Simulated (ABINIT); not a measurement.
# A GW chain in ABINIT: MgO (P6_3/mmc), part 3 of 3

Wanted: ground state, empty states, screening and self-energy for MgO (P6_3/mmc).

ABINIT 10.8.3; LDA and many-body steps on it, plane waves. Known limits of the many-body steps: not at the basis limit; coarse k mesh.

So far. Step 4 (Empty states on the mesh, 3×3×4 mesh, 1140 bands): On this mesh the gap is 3.366 eV. Step 5 (Screening, 3×3×4 mesh, 785 bands, screening to 466.9 eV): Local fields lower ε∞ by 8 %. On a Γ-centred mesh this coarse the value itself is usually too large, while a short band sum pulls it down.

### Step 6. Self-energy, 3×3×4 mesh, 785 bands, screening to 466.9 eV

The self-energy is evaluated for the states that the input lists, and the levels follow from it, in one-shot runs by the linearised quasiparticle equation.

This step: G0W0 on LDA, plane waves, norm-conserving pseudopotentials.

The input, run.abi:

```
acell 3*1.0 Angstrom
rprim 
  3.486377862706 0.000000000024 0.000000000000
  -1.743188931373 3.019291796283 0.000000000000
  0.000000000000 0.000000000000 4.178041220000
ntypat 2
znucl 12 8
natom 4
typat 1 1 2 2
xred 
  0.666666666667 0.333333333333 0.750000000000
  0.333333333333 0.666666666667 0.250000000000
  0.666666666667 0.333333333333 0.250000000000
  0.333333333333 0.666666666667 0.750000000000
pp_dirpath "pseudos"
pseudos "Mg.upf, O.upf"
ecut 38
ngkpt 3 3 4
nshiftk 1
shiftk 0 0 0
kptopt 1
chksymbreak 0
istwfk *1
occopt 1
irdwfk 1
optdriver 4
nband 785
gwcalctyp 0
ecutsigx 38
symsigma 1
nkptgw 2
kptgw 
  0.0000000000 0.0000000000 0.0000000000
  0.0000000000 0.0000000000 0.5000000000
bdgw 
  14 18
  13 18
ecuteps 17.16
irdscr 1
ppmodel 1
indata_prefix "in"
outdata_prefix "out"
tmpdata_prefix "tmp"
```

Command:

```bash
$ OMP_NUM_THREADS=1 mpirun -n 4 abinit run.abi > log
```

Numbers of over 12 decimals in the logs are rounded to 6 here.

The log of the run:

```text
.Version 10.8.3 of ABINIT. v10.8.2 released Aug 2026.

 Symmetries : space group P6_3/m m c (#194); Bravais hP (primitive hexag.)
[... echo of the input left out ...]
== DATASET  1 ==================================================================
-   mpi_nproc: 4, omp_nthreads: 1 (-1 if OMP is not activated)

--- !DatasetInfo
iteration_state: {dtset: 1, }
dimensions: {natom: 4, nkpt: 9, mband: 785, nsppol: 1, nspinor: 1, nspden: 1, mpw: 3333, }
cutoff_energies: {ecut:  38.0, pawecutdg:  -1.0, }
electrons: {nelect:   3.20000000E+01, charge:   0.00000000E+00, occopt:   1.00000000E+00, tsmear:   1.00000000E-02, }

 SIGMA: Calculation of the GW corrections

 Based on a program developped by R.W. Godby, V. Olevano, G. Onida, and L. Reining.
 Incorporated in ABINIT by V. Olevano, G.-M. Rignanese, and M. Torrent.
.Using double precision arithmetic ; gwpc =  8

[... cell and pseudopotentials left out ...]
--------------------------------------------------------------------------------

 ==== K-mesh for the wavefunctions ====
 Number of points in the irreducible wedge :     9
[... list of points left out ...]
 Together with 24 symmetry operations and time-reversal symmetry
 yields    36 points in the full Brillouin Zone.

 ==== Q-mesh for screening function ====
 Number of points in the irreducible wedge :     9
[... list of points left out ...]
 Together with 24 symmetry operations and time-reversal symmetry
 yields    36 points in the full Brillouin Zone.

 vcoul_init : cutoff-mode = AUXILIARY_FUNCTION
 q-points for optical limit:   1
     1)      0.000010    0.000020    0.000030
 setmesh: FFT mesh size selected  =    36x   36x   48
          total number of points  =        62208

 Number of electrons calculated from density =   32.0000; Expected =   32.0000
 average of density, n =  0.107820
 r_s =    1.3034
 omega_plasma =   31.6742 [eV]

 === KS Band Gaps ===
  >>>> For spin  1
   Minimum direct gap =   3.3664 [eV], located at k-point      :   0.0000  0.0000  0.0000
   Fundamental gap    =   3.3664 [eV], Top of valence bands at :   0.0000  0.0000  0.0000
                                       Bottom of conduction at :   0.0000  0.0000  0.0000
 SIGMA fundamental parameters:
 PLASMON POLE MODEL  1
 number of plane-waves for SigmaX                 3327
 number of plane-waves for SigmaC and W            999
 number of plane-waves for wavefunctions          3327
 number of bands                                   785
 number of independent spin polarizations            1
 number of spinorial components                      1
 number of k-points in IBZ                           9
 number of q-points in IBZ                           9
 number of symmetry operations                      24
 number of k-points in BZ                           36
 number of q-points in BZ                           36
 number of frequencies for dSigma/dE                 9
 frequency step for dSigma/dE [eV]                0.25
 number of omega for Sigma on real axis              0
 max omega for Sigma on real axis  [eV]           0.00
 zcut for avoiding poles [eV]                     0.10

 EPSILON^-1 parameters (SCR file):
 dimension of the eps^-1 matrix on file            999
 dimension of the eps^-1 matrix used               999
 number of plane-waves for wavefunctions          3327
 number of bands                                   785
 number of q-points in IBZ                           9
 number of frequencies                               2
 number of real frequencies                          1
 number of imag frequencies                          1

 matrix elements of self-energy operator (all in [eV])

 Perturbative Calculation

--- !SelfEnergy_ee
iteration_state: {dtset: 1, }
kpoint     : [   0.000,    0.000,    0.000, ]
spin       : 1
KS_gap     :    3.366
QP_gap     :    5.948
Delta_QP_KS:    2.582
data: !SigmaeeData |
     Band     E0 <VxcDFT>   SigX SigC(E0)      Z dSigC/dE  Sig(E)    E-E0       E
       14   2.123 -18.920 -24.451   3.412   0.796  -0.256 -20.607  -1.686   0.436
       15   2.123 -18.920 -24.451   3.412   0.796  -0.256 -20.607  -1.686   0.436
       16   2.920 -19.927 -25.206   3.298   0.797  -0.254 -21.507  -1.580   1.340
       17   6.286 -11.373  -6.894  -3.310   0.857  -0.167 -10.372   1.002   7.288
       18  12.186 -10.863  -5.032  -4.111   0.864  -0.158  -9.376   1.486  13.673

--- !SelfEnergy_ee
iteration_state: {dtset: 1, }
kpoint     : [   0.000,    0.000,    0.500, ]
spin       : 1
KS_gap     :    7.649
QP_gap     :   10.554
Delta_QP_KS:    2.905
data: !SigmaeeData |
     Band     E0 <VxcDFT>   SigX SigC(E0)      Z dSigC/dE  Sig(E)    E-E0       E
       13   1.635 -18.628 -24.305   3.511   0.794  -0.259 -20.348  -1.720  -0.085
       14   1.635 -18.628 -24.305   3.511   0.794  -0.259 -20.348  -1.720  -0.085
       15   1.635 -18.628 -24.305   3.511   0.794  -0.259 -20.348  -1.720  -0.085
       16   1.635 -18.628 -24.305   3.511   0.794  -0.259 -20.348  -1.720  -0.085
       17   9.284 -12.548  -7.592  -3.555   0.845  -0.183 -11.363   1.185  10.469
       18   9.284 -12.548  -7.592  -3.555   0.845  -0.183 -11.363   1.185  10.469

== END DATASET(S) ==============================================================
================================================================================

 -outvars: echo values of variables after computation  --------
           etotal      0.0000000000E+00
            nband         785
             nkpt           9
          spgroup         194
 [... the other variables as echoed above ...]

 Calculation completed.
```

Elapsed: 15 min, on 4 MPI ranks of Arm Neoverse V1, shared host; peak memory 6.1 GiB; 59 min of CPU time.

Numbers from this step:

- G0W0 gap on the points computed: 5.948 eV
- starting gap on the mesh: 3.366 eV
- k of the valence top: 0, 0, 0
- k of the conduction bottom: 0, 0, 0
- Z at the valence top: 0.797
- Z at the conduction bottom: 0.857
- least direct G0W0 gap on the computed points: 5.948 eV

The gap on the mesh goes from 3.37 eV to 5.95 eV, a correction of +2.58 eV.

Limits: finite bands, cutoff and mesh; coarse k mesh. v1 is the top filled band, c1 the lowest empty one. Levels before and after the correction, in eV, zero at the valence-band top of each column:

|  | conduction bottom | valence top |
| --- | --- | --- |
| Kohn-Sham | 3.37 | 0.00 |
| G0W0 | 5.95 | 0.00 |

|  | level | energy (eV) |
| --- | --- | --- |
| Kohn-Sham | Γ v3-v2 | -0.797 |
| Kohn-Sham | Γ v1 | 0.000 |
| Kohn-Sham | Γ c1 | 3.366 |
| Kohn-Sham | Γ c2 | 9.266 |
| G0W0 | Γ v3-v2 | -0.904 |
| G0W0 | Γ v1 | 0.000 |
| G0W0 | Γ c1 | 5.948 |
| G0W0 | Γ c2 | 12.333 |

### Step 7. Where the time went

Times are wall times on 4 MPI ranks of Arm Neoverse V1, shared host. The host was busy with other work, so they are no guide to cost.

| step | time | share | memory (GiB) |
| --- | --- | --- | --- |
| ground state | 20 s | 1 % | 0.32 |
| bands along the symmetry lines | 21 s | 1 % | 0.35 |
| empty states on the mesh | 98 s | 4 % | 2.8 |
| screening | 24 min | 59 % | 4.3 |
| self-energy | 15 min | 36 % | 6.1 |

### Step 8. Outcome

```yaml
lda_gap: 3.37 eV, direct
g0w0_gap_on_the_mesh: 5.95 eV
gw_settings: 3×3×4 mesh, 785 bands, screening to 466.9 eV, Godby-Needs plasmon pole
known_limits: not at the basis limit; coarse k mesh
```

**Reading.** G0W0 moves the gap on the mesh from 3.37 eV to 5.95 eV (+2.58 eV), with Z of 0.80 and 0.86 at the edges. Local fields lower the RPA ε∞ on this mesh from 3.24 to 2.99; a Γ-centred mesh this coarse tends to raise both, most where the direct gap is narrow, while a short band sum lowers them. Only 2 of the mesh's irreducible points were corrected, so a valley elsewhere could overtake. The dearest step here is «screening». Bands and cutoff are finite, so the gap is not at the basis limit. The miss can reach some tenths of an eV and take either sign; the mesh is an error of its own. In the G0W0 run levels were corrected at 2 k points alone, so a gap called «on the mesh» is the least over those, and an edge elsewhere would be missed. The 3×3×4 mesh is coarse for this cell, which bears on the long-range parts of exchange and screening.

[Paths, hosts, dates, memory and timing lines, banners, echoed tables and standing remarks are left out of the program output.]

[Logs are printed without paths, hosts, clocks, repeated set-up lines and the standing remarks that a program may print on its own settings, such as how far it seeks lower states.]

[Runs of the session that timed out or met a known fault of the program may be left out.]

[Hosts, paths, dates, database ids (printed as entryN), source tags and the programs' standing remarks are cut or masked in the printed files.]

[G0W0 gaps are taken among the corrected bands and points alone; a level outside them can change the order at an edge.]

[Where the unnamed code stands beside ABINIT at settings called matched, ABINIT's density can come from a denser mesh and the files from another edition; pairs whose starting gaps differed by over 0.03 eV were left out, so agreement reads better than it is.]
